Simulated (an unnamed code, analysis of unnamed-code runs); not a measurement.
# Where V_Cl puts its levels in the gap of SrCl2 (Fm-3m)

Aim: at which Fermi levels does V_Cl in SrCl2 (Fm-3m) change its charge? The model is a cell of 81 host atoms with 1 Cl taken out.

Calculated with the unnamed code; place-levels on LDA runs: charge-transition levels and formation energies with image-charge correction and potential alignment at the atomic sites.

**1. The starting structure**

The cell holds 80 atoms: 27 Sr and 53 Cl. Its edges and angles: a = 14.429 Å, b = 14.429 Å, c = 14.429 Å, α = 60.0°, β = 60.0°, γ = 60.0°. It derives from SrCl2 (space group Fm-3m). Nearest the centre at fractional (0.250, 0.583, 0.583): Sr24 at 2.95 Å, Sr51 at 2.95 Å, Sr48 at 2.95 Å, Sr42 at 2.95 Å, Cl26 at 3.40 Å, Cl17 at 3.40 Å, Cl23 at 3.40 Å, Cl41 at 3.40 Å.

Structure file:

```xyz
80
Lattice="0.0000 10.2029 10.2029 10.2029 0.0000 10.2029 10.2029 10.2029 0.0000" Properties=species:S:1:pos:R:3 pbc="T T T"
Sr    0.0000    0.0000    0.0000
Cl    5.1014    5.1014    5.1014
Cl    1.7005    1.7005    1.7005
Sr    3.4010    3.4010    0.0000
Cl    8.5024    8.5024    5.1014
Cl    5.1014    5.1014    1.7005
Sr    6.8019    6.8019    0.0000
Cl   11.9034   11.9034    5.1014
Cl    8.5024    8.5024    1.7005
Sr    3.4010    0.0000    3.4010
Cl    8.5024    5.1014    8.5024
Cl    5.1014    1.7005    5.1014
Sr    6.8019    3.4010    3.4010
Cl    8.5024    5.1014    5.1014
Sr   10.2029    6.8019    3.4010
Cl   15.3043   11.9034    8.5024
Cl   11.9034    8.5024    5.1014
Sr    6.8019    0.0000    6.8019
Cl   11.9034    5.1014   11.9034
Cl    8.5024    1.7005    8.5024
Sr   10.2029    3.4010    6.8019
Cl   15.3043    8.5024   11.9034
Cl   11.9034    5.1014    8.5024
Sr   13.6038    6.8019    6.8019
Cl   18.7053   11.9034   11.9034
Cl   15.3043    8.5024    8.5024
Sr    0.0000    3.4010    3.4010
Cl    5.1014    8.5024    8.5024
Cl    1.7005    5.1014    5.1014
Sr    3.4010    6.8019    3.4010
Cl    8.5024   11.9034    8.5024
Cl    5.1014    8.5024    5.1014
Sr    6.8019   10.2029    3.4010
Cl   11.9034   15.3043    8.5024
Cl    8.5024   11.9034    5.1014
Sr    3.4010    3.4010    6.8019
Cl    8.5024    8.5024   11.9034
Cl    5.1014    5.1014    8.5024
Sr    6.8019    6.8019    6.8019
Cl   11.9034   11.9034   11.9034
Cl    8.5024    8.5024    8.5024
Sr   10.2029   10.2029    6.8019
Cl   15.3043   15.3043   11.9034
Cl   11.9034   11.9034    8.5024
Sr    6.8019    3.4010   10.2029
Cl   11.9034    8.5024   15.3043
Cl    8.5024    5.1014   11.9034
Sr   10.2029    6.8019   10.2029
Cl   15.3043   11.9034   15.3043
Cl   11.9034    8.5024   11.9034
Sr   13.6038   10.2029   10.2029
Cl   18.7053   15.3043   15.3043
Cl   15.3043   11.9034   11.9034
Sr    0.0000    6.8019    6.8019
Cl    5.1014   11.9034   11.9034
Cl    1.7005    8.5024    8.5024
Sr    3.4010   10.2029    6.8019
Cl    8.5024   15.3043   11.9034
Cl    5.1014   11.9034    8.5024
Sr    6.8019   13.6038    6.8019
Cl   11.9034   18.7053   11.9034
Cl    8.5024   15.3043    8.5024
Sr    3.4010    6.8019   10.2029
Cl    8.5024   11.9034   15.3043
Cl    5.1014    8.5024   11.9034
Sr    6.8019   10.2029   10.2029
Cl   11.9034   15.3043   15.3043
Cl    8.5024   11.9034   11.9034
Sr   10.2029   13.6038   10.2029
Cl   15.3043   18.7053   15.3043
Cl   11.9034   15.3043   11.9034
Sr    6.8019    6.8019   13.6038
Cl   11.9034   11.9034   18.7053
Cl    8.5024    8.5024   15.3043
Sr   10.2029   10.2029   13.6038
Cl   15.3043   15.3043   18.7053
Cl   11.9034   11.9034   15.3043
Sr   13.6038   13.6038   13.6038
Cl   18.7053   18.7053   18.7053
Cl   15.3043   15.3043   15.3043
```

The host's dielectric constants go in as inputs: 3.02 for the electrons alone, 7.80 with the ions, from a response run on this crystal (DFPT, PBEsol) at that run's own cell.

The cell's shortest repeat is 14.4 Å.

**2. What was run first**

A transition level is the Fermi level at which two charge states cost the same, so each charge needs its own total energy, at its own relaxed structure.

Each atom starts 0.05 Å or so off its site in a random direction: a symmetric start keeps its symmetry, and would miss off-centre moves and Jahn–Teller distortions. Forces are taken at the zone centre alone. The cell holds 1 electron fewer than the neutral one, with a uniform background that keeps it neutral on the whole.

The sampling was tested on the host first: at the k-points planned (1x1x1 Gamma-centred) its energy lies 0.001 eV an atom from the dense-mesh value, under the bound of 0.02 eV set for this test; that bounds the host's error, not the defect's.

One state's input; the others differ in charge, spin, start and seed, and in occupations where the table says so.

The input, qp1.relax_smeared/input.yaml:

```yaml
crystal:
  lattice:
    - [0.0, 3.40095888, 3.40095888]
    - [3.40095888, 0.0, 3.40095888]
    - [3.40095888, 3.40095888, 0.0]
  atoms:
    - { symbol: Sr, position: [0.0, 0.0, 0.0] }
    - { symbol: Cl, position: [0.75, 0.75, 0.75] }
    - { symbol: Cl, position: [0.25, 0.25, 0.25] }
  supercell: [3, 3, 3]
  defects: [{ vacancy: 13 }]
total_charge: 1
basis:
  ecutwfc: 420
  xc_grid: 2
hamiltonian:
  xc: lda
kpoints:
  mp_grid: { grid: [1, 1, 1] }
scf:
  occupations: { method: fermi_dirac, width: 0.01 }
  max_iter: 100
output:
  forces: true
  charged_corrections: { epsilon: 3.02, static_epsilon: 7.8 }
relax:
  f_tol: 0.01
  max_steps: 80
  random_displacement: { amplitude: 0.05, seed: 7 }
checkpoint:
  write: "../qp1.relax_smeared.run"
  compress: false
  write_wavefunctions: true
  write_every: 100000
```

Started as:

```console
$ dft run input.yaml --threads 4 --pin off --max-ram 7536MiB --backend cpu --events-out ev --progress --plain --runs-dir out
```

The run of this state that the levels use, under LDA:

The input, qp1.point/input.yaml:

```yaml
crystal:
  checkpoint: "../qp1.relax_smeared.run"
  host: checkpoint
total_charge: 1
basis:
  ecutwfc: 420
  xc_grid: 2
hamiltonian:
  xc: lda
kpoints:
  mp_grid: { grid: [1, 1, 1] }
scf:
  occupations: { method: fermi_dirac, width: 0.01 }
  max_iter: 100
output:
  forces: true
  eigenvalues: true
  charged_corrections:
    epsilon: 3.02
    static_epsilon: 7.8
    defect_position: [0.25, 0.583333, 0.583333]
  eigenstates: { localisation: true }
  populations: true
  band_densities: [{ bands: [v1, v1] }, { bands: [c1, c1] }]
  write_density: true
  write_potential: true
  volumetric_format: npy
  elf: true
checkpoint:
  write: "../qp1.point.run"
  compress: false
  write_wavefunctions: false
  write_every: 100000
```

Relaxations under LDA at the zone centre alone; times on 4 threads of Intel Xeon Platinum 8488C (Sapphire Rapids), shared host:

| charge | moment (μB) | occupations | outcome | steps | largest displacement against the far atoms (Å) | time |
| --- | --- | --- | --- | --- | --- | --- |
| +1 | 0 | fermi-dirac | converged | 4 | 0.26 | 72 s |
| 0 | 1 | fermi-dirac | converged | 4 | 0.06 | 2.2 min |

Single points under LDA at the zone centre alone; times on 4 threads of Intel Xeon Platinum 8488C (Sapphire Rapids), shared host:

| charge | moment (μB) | occupations | outcome | time |
| --- | --- | --- | --- | --- |
| +1 | 0 | fermi-dirac | converged | 33 s |
| 0 | 1 | fermi-dirac | converged | 80 s |

Distances (Å) from the ideal centre to the nearest atoms after relaxation with LDA:

| charge | moment (μB) | 1. | 2. | 3. | 4. | 5. | 6. |
| --- | --- | --- | --- | --- | --- | --- | --- |
| 0 | 1 | Sr 2.95 | Sr 2.95 | Sr 2.95 | Sr 2.95 | Cl 3.34 | Cl 3.34 |
| +1 | 0 | Cl 3.14 | Cl 3.14 | Cl 3.14 | Cl 3.14 | Cl 3.14 | Cl 3.14 |

**3. Levels against the band edges, LDA**

A charged cell interacts with its images and the background, and its potential has another zero than the host's. place-levels removes the first by a point-charge model, screened by the static dielectric constant since the ions have relaxed around the charge, and the second by comparing potentials at atoms far from the defect.

The host is a run of the defect-free crystal in the same cutoffs, grids and k-points, so that basis and sampling errors cancel in part in the differences. Its band edges come from a run of the primitive cell that searches the zone for them. Chemical potentials are energies per atom of Cl (Cl2 molecule), run with the same functional and cutoff.

The input, levels.point.yaml:

```yaml
host:
  run: host.point.run
  levels_from: { run: edges.point.run }
states: [qp1.point.run, q0_M1.point.run]
geometry_from:
  qp1.point.run: qp1.relax_smeared.run
  q0_M1.point.run: q0_M1.relax_smeared.run
chemical_potentials:
  Cl:
    energy: -1043.763907
    dataset: "<sha256 of the dataset>"
epsilon: 3.02
static_epsilon: 7.8
vertical:
  - { from: qp1.point.run, to: qp1.point_neutral.run }
```

Started as:

```console
$ dft place-levels levels.point.yaml -- --threads 4 --pin off --max-ram 7536MiB
```

Numbers of over 12 decimals in the logs are rounded to 6 here.

Log:

```text
[... repeated set-up lines and file paths are left out, and long positions are rounded to six places ...]
(+1/0) 4.286 eV above the valence edge, 0.816 eV under the conduction edge
formation energy of charge +1: +0.485 eV with the Fermi level at the valence edge
formation energy of charge 0: +4.771 eV with the Fermi level at the valence edge
vertical +1 to 0: no energy, since no alignment is typed
  the change from vertical[0].from (qp1.point.run) to vertical[0].to (qp1.point_neutral.run): by its potential at epsilon 3.02 it stands at 0.260 0.593 0.593, with an rms radius of about 4.9 Å (2.8 2.8 2.8 Å across the planes of the cell's vectors); [...]
  edges by lda of host.levels_from (edges.point.run), its mesh sampled to repeats of 33.67 Å (the valence edge +0.212 eV and the conduction edge -0.070 eV from those of the host's own run), gap 5.102 eV; the host is sampled to repeats of 14.43 Å
  the defect's cells are sampled to repeats of 14.43 Å, like sampling
  charge +1: -148541.8712 eV with its correction of +0.113 eV, at epsilon 7.8, aligned at sites: -0.0949 eV, mean over 32 atomic sites at or beyond 7.21 Å from the defect at [0.2500, 0.5833, 0.5833], with +0.000000 for the charge's moments and without [...]
  charge 0: +0.000 eV for its dipole among its images, +0.000 omitted
  of states[0] (qp1.point.run): it parts from the run at its places by a charge that spreads by about 2.8 Å along one vector (2 Å or more is wide), by its potential at epsilon 3.02, taken for that of held ions (one typed too small widens it), where the cell [...]
  of states[1] (q0_M1.point.run): its only k-point is the zone centre, where a defect's energies can be off by tenths of an eV or more: see "From the zone centre to a mesh" in the quickstart
  of vertical[0].from (qp1.point.run): its only k-point is the zone centre, where a defect's energies can be off by tenths of an eV or more: see "From the zone centre to a mesh" in the quickstart; [...]
  of vertical[0].to (qp1.point_neutral.run): its only k-point is the zone centre, where a defect's energies can be off by tenths of an eV or more: see "From the zone centre to a mesh" in the quickstart; [...]
```

The job ended after 0.29 s (4 threads of Intel Xeon Platinum 8488C (Sapphire Rapids), shared host).

Levels between the charges placed, in eV above the valence top:

|  | gap (eV) | (+1/0) |
| --- | --- | --- |
| LDA | 5.10 | 4.29 |

Corrections by state:

| charge | moment (μB) | image terms and alignment (eV) | band filling (eV) | ε used | over the lowest of its charge, as the program ranks them, band filling apart (eV) |
| --- | --- | --- | --- | --- | --- |
| +1 | 0.0 | 0.113 | - | 7.80 | 0.000 |
| 0 | 1.0 | 0.000 | - | - | 0.000 |

The charged structures listed were also run neutral, and place-levels reads from each pair, by the potential or the spins, how wide the charge is by which they differ; that can be the carrier of either run.

| charge | rms radius (Å) | spread where it is widest against the cell (Å) | wide from (Å) | reading |
| --- | --- | --- | --- | --- |
| +1 | 4.9 | 2.84 | 2.04 | wide |

The neutral runs of these pairs need not share the spin of the lowest neutral state, and very wide values only mean spread over the cell.

From the program's caveats on the states, each cut to its opening words:

- charge +1: it parts from the run at its places by a charge that spreads by about 2.8 Å along one vector (2 Å or more is wide), by its potential at epsilon 3.02, taken for [...]
- charge +1, 0 (1 μB): its only k-point is the zone centre, where a defect's energies can be off by tenths of an eV or more
- charge +1: its displacements don't fall off away from the defect: farther atoms stand 0.013 Å off the host's places

The host's formation energy from the elements is -2.749 eV per atom; it sets how far the chemical potentials can move.

Limit set by the element alone; other compounds of these elements are not counted. Chemical potentials from the elements' reference states: Cl 0.00 eV, Sr -8.25 eV. Formation energy by charge state (Cl-rich; gap 5.10 eV):

| charge | at valence top (eV) | at conduction bottom (eV) | correction included (eV) |
| --- | --- | --- | --- |
| +1 | 0.48 | 5.59 | 0.11 |
| 0 | 4.77 | 4.77 | 0.00 |

```csv
Fermi level (eV),lowest formation energy (eV)
0.00,0.48
0.46,0.95
0.93,1.41
1.39,1.88
1.85,2.34
2.32,2.80
2.78,3.27
3.25,3.73
3.71,4.20
4.17,4.66
4.64,4.77
5.10,4.77
```

Limit set by the element alone; other compounds of these elements are not counted. Chemical potentials from the elements' reference states: Sr 0.00 eV, Cl -4.12 eV. Formation energies (Sr-rich), with the Fermi level at the valence top and at the conduction bottom (gap 5.10 eV):

| charge | at valence top (eV) | at conduction bottom (eV) | correction included (eV) |
| --- | --- | --- | --- |
| +1 | -3.64 | 1.46 | 0.11 |
| 0 | 0.65 | 0.65 | 0.00 |

Fermi level (eV), lowest formation energy (eV) and a bar from the least value:
```
     0.00      -3.64 
     0.46      -3.17 ###
     0.93      -2.71 ######
     1.39      -2.25 ##########
     1.85      -1.78 #############
     2.32      -1.32 ################
     2.78      -0.85 ###################
     3.25      -0.39 #######################
     3.71       0.07 ##########################
     4.17       0.54 #############################
     4.64       0.65 ##############################
     5.10       0.65 ##############################
```

**4. What came out**

| Quantity | Value |
| --- | --- |
| gap of the host | 5.10 eV (LDA) |
| level (plus 1/0) | 4.29 eV above the valence top |
| lowest of the charges placed, just above the valence top (0.02 eV) | +1 |
| lowest of the charges placed, just below the conduction bottom (0.02 eV) | 0 |
| lowest formation energy at mid-gap of the charges run, Cl-rich | 3.04 eV |
| lowest formation energy at mid-gap of the charges run, Sr-rich | -1.09 eV |

Of the charges placed (0 and +1), the lowest changes at 4.29 eV (+1/0) above the valence top, in a gap of 5.10 eV. Charges above +1 and below 0 were not placed, so these runs say nothing of levels that involve them. States placed: +1 at 0 μB; 0 at 1 μB. Other spin states or structures, where not listed, weren't placed. Limits: LDA makes the gap too small and tends to spread out bound carriers; where a gas molecule sets a chemical potential or the host's formation energy, its binding is uncorrected.

[Logs are printed without paths, hosts, clocks, repeated set-up lines and the standing remarks that a program may print on its own settings, such as how far it seeks lower states.]

[Hosts, paths, dates, database ids (printed as entryN), source tags and the programs' standing remarks are cut or masked in the printed files.]

[Where a table of states has a column of steps, it counts the stored structures, which are thinned; the runs took as many ionic steps or more.]

[A defect's name tells the site on which it was built; relaxed atoms can leave that site.]

[For some hosts the program warned that the k-mesh of the response run may be too coarse for force constants and the static dielectric constant; such warnings are not shown here.]
